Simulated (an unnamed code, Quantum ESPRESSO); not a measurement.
# PbSe (Pm-3m): what goes wrong in a phonon run

Wanted: the program's answer to mistakes in the inputs for PbSe (Pm-3m).

Main program and level: Quantum ESPRESSO 7.5; DFT LDA, scalar-relativistic, plane waves, PseudoDojo stringent norm-conserving pseudopotentials.

## Step 1: The structure

The structure is cubic, space group Pm-3m (No. 221). Conventional cell: a = 3.668 Å, b = 3.668 Å, c = 3.668 Å, α = 90.00°, β = 90.00°, γ = 90.00°. Nearest to Pb lie 8 Se at 3.18 Å. Nearest to Se lie 8 Pb at 3.18 Å. Farther neighbours and most contacts between anions are not listed.

## Step 2: Ground state

The response is built on this ground state, so it is converged far tighter than an energy would need. Occupations are smeared.

scf.in

```
&control
   calculation = 'scf'
   prefix = 'x'
   outdir = './tmp'
   pseudo_dir = './pseudo'
   tprnfor = .true.
   tstress = .true.
/
&system
   ibrav = 1
   celldm(1) = 6.93078677
   nat = 2
   ntyp = 2
   ecutwfc = 104.0
   occupations = 'smearing'
   smearing = 'mv'
   degauss = 0.02
/
&electrons
   conv_thr = 1.0d-12
   mixing_beta = 0.7
   electron_maxstep = 100
/
ATOMIC_SPECIES
 Pb    207.2000  Pb.upf
 Se     78.9710  Se.upf
ATOMIC_POSITIONS crystal
 Pb     0.000000000   0.000000000   0.000000000
 Se     0.500000000   0.500000000   0.500000000
K_POINTS automatic
 8 8 8 0 0 0
```

The run is started by

```bash
OMP_NUM_THREADS=1 mpirun -n 4 pw.x -nk 4 -in scf.in > scf.out
```

Log:

```text
[banners, grids, parts of the stress and lines that vanish by symmetry left out]
Program PWSCF v.7.5
     bravais-lattice index     =            1
     lattice parameter (alat)  =       6.9308  a.u.
[...]
kinetic-energy cutoff     =     104.0000  Ry
     charge density cutoff     =     416.0000  Ry
     scf convergence threshold =      1.0E-12
[...]
Exchange-correlation= SLA  PW   NOGX NOGC
                           (   1   4   0   0   0   0   0)
[...]
48 Sym. Ops., with inversion, found
[...]
number of k points=    35  Marzari-Vanderbilt smearing, width (Ry)=  0.0200
[...]
End of self-consistent calculation
[...]
the Fermi energy is    12.7891 ev
!    total energy              =   -1102.43020686 Ry
[...]
convergence has been achieved in  11 iterations
[...]
atom    1 type  1   force =     0.00000000    0.00000000    0.00000000
     atom    2 type  2   force =     0.00000000    0.00000000    0.00000000
     Total force =     0.000000     Total SCF correction =     0.000000
[...]
total   stress  (Ry/bohr**3)                   (kbar)     P=       -0.55
[...]
XML data file, charge density, pseudopotentials, collected wavefunctions

   JOB DONE.
```

Elapsed: 20 s, on 4 MPI ranks of Arm Neoverse V2, shared host; 81 s of CPU time.

Read from the output:

| Property | Result |
| --- | --- |
| volume per atom | 24.67 Å³ |
| pressure | -0.05500 GPa |
| gap on the k-mesh | 0 eV |

The cell stands at -0.055 GPa, close enough for phonons.

## Step 3: Zone-centre response

At q = 0 one unit cell holds all displacements; symmetry groups them into irreducible representations that are solved one by one. With smeared occupations no response to a homogeneous field can be asked.

ph.in

```
phonons
&inputph
   prefix = 'x'
   outdir = './tmp'
   fildyn = 'g.dyn'
   tr2_ph = 1.0d-18
   alpha_mix(1) = 0.4
   nmix_ph = 8
/
0.000000000 0.000000000 0.000000000
```

The run is started by

```bash
OMP_NUM_THREADS=1 mpirun -n 4 ph.x -nk 4 -in ph.in > ph.out
```

Log:

```text
[banners, grids, parts of the stress and lines that vanish by symmetry left out]
[banner, memory and clock lines left out]
Program PHONON v.7.5

     ./tmp/x.save/

     IMPORTANT: XC functional enforced from input :
     Exchange-correlation= PW
                           (   1   4   0   0   0   0   0)
     Any further DFT definition will be discarded
     Please, verify this is what you really want

     G-vector sticks info

     Check: negative core charge=   -0.000038
     Reading collected, re-writing distributed wavefunctions in ./tmp/

     Number and degeneracy of irreps per q-point
       N         xq(1)         xq(2)         xq(3)   N irreps
       1   0.000000000   0.000000000   0.000000000       2
        3   3

     Calculation of q =    0.0000000   0.0000000   0.0000000

     phonons

     bravais-lattice index     =            1
     lattice parameter (alat)  =       6.9308  a.u.
     unit-cell volume          =     332.9259 (a.u.)^3
     number of atoms/cell      =            2
     number of atomic types    =            2
     kinetic-energy cut-off    =     104.0000  Ry
     charge density cut-off    =     416.0000  Ry
     convergence threshold     =      1.0E-18
     beta                      =       0.4000
     number of iterations used =            8
     Exchange-correlation= PW
                           (   1   4   0   0   0   0   0)

     celldm(1)=    6.93079  celldm(2)=    0.00000  celldm(3)=    0.00000
     celldm(4)=    0.00000  celldm(5)=    0.00000  celldm(6)=    0.00000

     crystal axes: (cart. coord. in units of alat)
               a(1) = (  1.0000  0.0000  0.0000 )
               a(2) = (  0.0000  1.0000  0.0000 )
               a(3) = (  0.0000  0.0000  1.0000 )

     reciprocal axes: (cart. coord. in units 2 pi/alat)
               b(1) = (  1.0000  0.0000  0.0000 )
               b(2) = (  0.0000  1.0000  0.0000 )
               b(3) = (  0.0000  0.0000  1.0000 )

     Atoms inside the unit cell:

     Cartesian axes

     site n.  atom      mass           positions (alat units)
        1  Pb    207.2000   tau(    1) = (    0.00000    0.00000    0.00000  )
        2  Se     78.9710   tau(    2) = (    0.50000    0.50000    0.50000  )

     Computing dynamical matrix for
                    q = (   0.0000000   0.0000000   0.0000000 )

     49 Sym.Ops. (with q -> -q+G )

     G cutoff =  506.1726  (  47833 G-vectors)     FFT grid: ( 45, 45, 45)

     number of k points=    35  Marzari-Vanderbilt smearing, width (Ry)=  0.0200
                       cart. coord. in units 2pi/alat
        k(    1) = (   0.0000000   0.0000000   0.0000000), wk =   0.0039062
        k(    2) = (   0.0000000   0.0000000   0.1250000), wk =   0.0234375
        k(    3) = (   0.0000000   0.0000000   0.2500000), wk =   0.0234375
        [... further k-points left out ...]

     PseudoPot. # 1 for Pb read from file:
     ./pseudo/Pb.upf
     Pseudo is Norm-conserving + core correction, Zval = 22.0
     Using radial grid of 1638 points,  6 beta functions with:
                l(1) =   0
                l(2) =   0
                l(3) =   1
                l(4) =   1
                l(5) =   2
                l(6) =   2

     PseudoPot. # 2 for Se read from file:
     ./pseudo/Se.upf
     Pseudo is Norm-conserving + core correction, Zval = 24.0
     Using radial grid of 1198 points,  6 beta functions with:
                l(1) =   0
                l(2) =   0
                l(3) =   1
                l(4) =   1
                l(5) =   2
                l(6) =   2

     Mode symmetry, O_h (m-3m)  point group:

     Atomic displacements:
     There are    2 irreducible representations

     Representation     1      3 modes -  To be done

     Representation     2      3 modes -  To be done

     Alpha used in Ewald sum =   2.8000

     Representation #   1 modes #   1   2   3

     Self-consistent Calculation
      thresh= 1.000E-02 alpha_mix =  0.400 |ddv_scf|^2 =  2.018E-05
      thresh= 4.493E-04 alpha_mix =  0.400 |ddv_scf|^2 =  5.700E-07
      thresh= 7.550E-05 alpha_mix =  0.400 |ddv_scf|^2 =  4.531E-08
      thresh= 2.128E-05 alpha_mix =  0.400 |ddv_scf|^2 =  4.682E-09
      thresh= 6.842E-06 alpha_mix =  0.400 |ddv_scf|^2 =  6.700E-11
      thresh= 8.186E-07 alpha_mix =  0.400 |ddv_scf|^2 =  4.500E-13
      thresh= 6.708E-08 alpha_mix =  0.400 |ddv_scf|^2 =  8.581E-14
      thresh= 2.929E-08 alpha_mix =  0.400 |ddv_scf|^2 =  7.171E-16
      thresh= 2.678E-09 alpha_mix =  0.400 |ddv_scf|^2 =  3.396E-18
      thresh= 1.843E-10 alpha_mix =  0.400 |ddv_scf|^2 =  8.279E-19

     End of self-consistent calculation

     Convergence has been achieved

     Representation #   2 modes #   4   5   6

     Self-consistent Calculation
      thresh= 1.000E-02 alpha_mix =  0.400 |ddv_scf|^2 =  1.045E-05
      thresh= 3.233E-04 alpha_mix =  0.400 |ddv_scf|^2 =  6.170E-08
      thresh= 2.484E-05 alpha_mix =  0.400 |ddv_scf|^2 =  6.925E-09
      thresh= 8.322E-06 alpha_mix =  0.400 |ddv_scf|^2 =  4.953E-10
      thresh= 2.226E-06 alpha_mix =  0.400 |ddv_scf|^2 =  4.268E-12
      thresh= 2.066E-07 alpha_mix =  0.400 |ddv_scf|^2 =  6.470E-14
      thresh= 2.544E-08 alpha_mix =  0.400 |ddv_scf|^2 =  4.348E-15
      thresh= 6.594E-09 alpha_mix =  0.400 |ddv_scf|^2 =  6.916E-17
      thresh= 8.316E-10 alpha_mix =  0.400 |ddv_scf|^2 =  9.805E-19

     End of self-consistent calculation

     Convergence has been achieved

     Number of q in the star =    1
     List of q in the star:
          1   0.000000000   0.000000000   0.000000000

     Diagonalizing the dynamical matrix

     q = (    0.000000000   0.000000000   0.000000000 )

 **************************************************************************
     freq (    1) =      -2.154816 [THz] =     -71.876926 [cm-1]
     freq (    2) =      -2.154816 [THz] =     -71.876926 [cm-1]
     freq (    3) =      -2.154816 [THz] =     -71.876926 [cm-1]
     freq (    4) =      -0.563553 [THz] =     -18.798116 [cm-1]
     freq (    5) =      -0.563553 [THz] =     -18.798116 [cm-1]
     freq (    6) =      -0.563553 [THz] =     -18.798116 [cm-1]
 **************************************************************************

     Mode symmetry, O_h (m-3m)  point group:

     freq (   1-   3) =        -71.9  [cm-1]   --> T_1u G_15  G_4- I
     freq (   4-   6) =        -18.8  [cm-1]   --> T_1u G_15  G_4- I
```

Run time: 6 min. Hardware: 4 MPI ranks; 24 min of CPU time.

Read from the output:

```yaml
largest_acoustic_frequency_at_the_zone_centre_before_the_sum_rule: -18.8 cm⁻¹
highest_optical_zone_centre_mode_no_lo_to_term: -71.88 cm⁻¹
lowest_optical_zone_centre_mode: -71.88 cm⁻¹
```

The acoustic modes at Γ come out as far as 18.8 cm⁻¹ from zero, where they should vanish, a sizeable error of basis and grid. The lowest optical mode is imaginary, 72i cm⁻¹, an instability at this level and on this k mesh.

## Step 4: Self-consistent run for the response: the stress asked of a hybrid functional under k-point pools

Edit scf.in of step 2 so:

```diff
@@ -14,2 +14,3 @@
    ecutwfc = 104.0
+   input_dft = 'pbe0'
    occupations = 'smearing'
@@ -19,5 +20,5 @@
 &electrons
-   conv_thr = 1.0d-12
+   conv_thr = 1.0d-10
    mixing_beta = 0.7
-   electron_maxstep = 100
+   electron_maxstep = 60
 /
@@ -30,2 +31,2 @@
 K_POINTS automatic
- 8 8 8 0 0 0
+ 2 2 2 0 0 0
```

The run is started by

```bash
OMP_NUM_THREADS=1 mpirun -n 4 pw.x -nk 4 -in scf.in > scf.out
```

Log:

```text
[banner, memory and clock lines left out]
Program PWSCF v.7.5

     IMPORTANT: XC functional enforced from input :
     Exchange-correlation= PBE0
                           (   6   4   8   4   0   0   0)
     EXX-fraction              =        0.25
     Any further DFT definition will be discarded
     Please, verify this is what you really want

     Message from routine setup :
     BEWARE: nonlinear core correction is not consistent with hybrid XC

 %%%%%%%%%%%%%%%%%%%%%%%%%%%%%%%%%%%%%%%%%%%%%%%%%%%%%%%%%%%%%%%%%%%%%%%%%%%%%%
     Error in routine setup (1):
     stress for hybrid functionals not available with pools
 %%%%%%%%%%%%%%%%%%%%%%%%%%%%%%%%%%%%%%%%%%%%%%%%%%%%%%%%%%%%%%%%%%%%%%%%%%%%%%

     stopping ...
[abort message of the MPI launcher left out]
[abort message of the MPI launcher left out]
```

Run time: 0.56 s. Hardware: 4 MPI ranks.

The program refused the input: “Error in routine setup (1): stress for hybrid functionals not available with pools”.

The fault: the stress asked of a hybrid functional under k-point pools.

Without stress or pools pw.x would run, but ph.x has no response for exact exchange either; displaced cells are the way.

## Step 5: What came out

```yaml
the_stress_asked_of_a_hybrid_functional_under_k_point_pools_pw_x: refused: Error in routine setup (1): stress for hybrid functionals not available with pools
```

What this shows: An error message ends the chain for the stress asked of a hybrid functional under k-point pools.

[Host names and launcher messages were left out of these logs when they were recorded.]

[Logs are printed without paths, hosts, clocks, repeated set-up lines and the standing remarks that a program may print on its own settings, such as how far it seeks lower states.]

[Hosts, paths, dates, database ids (printed as entryN), source tags and the programs' standing remarks are cut or masked in the printed files.]
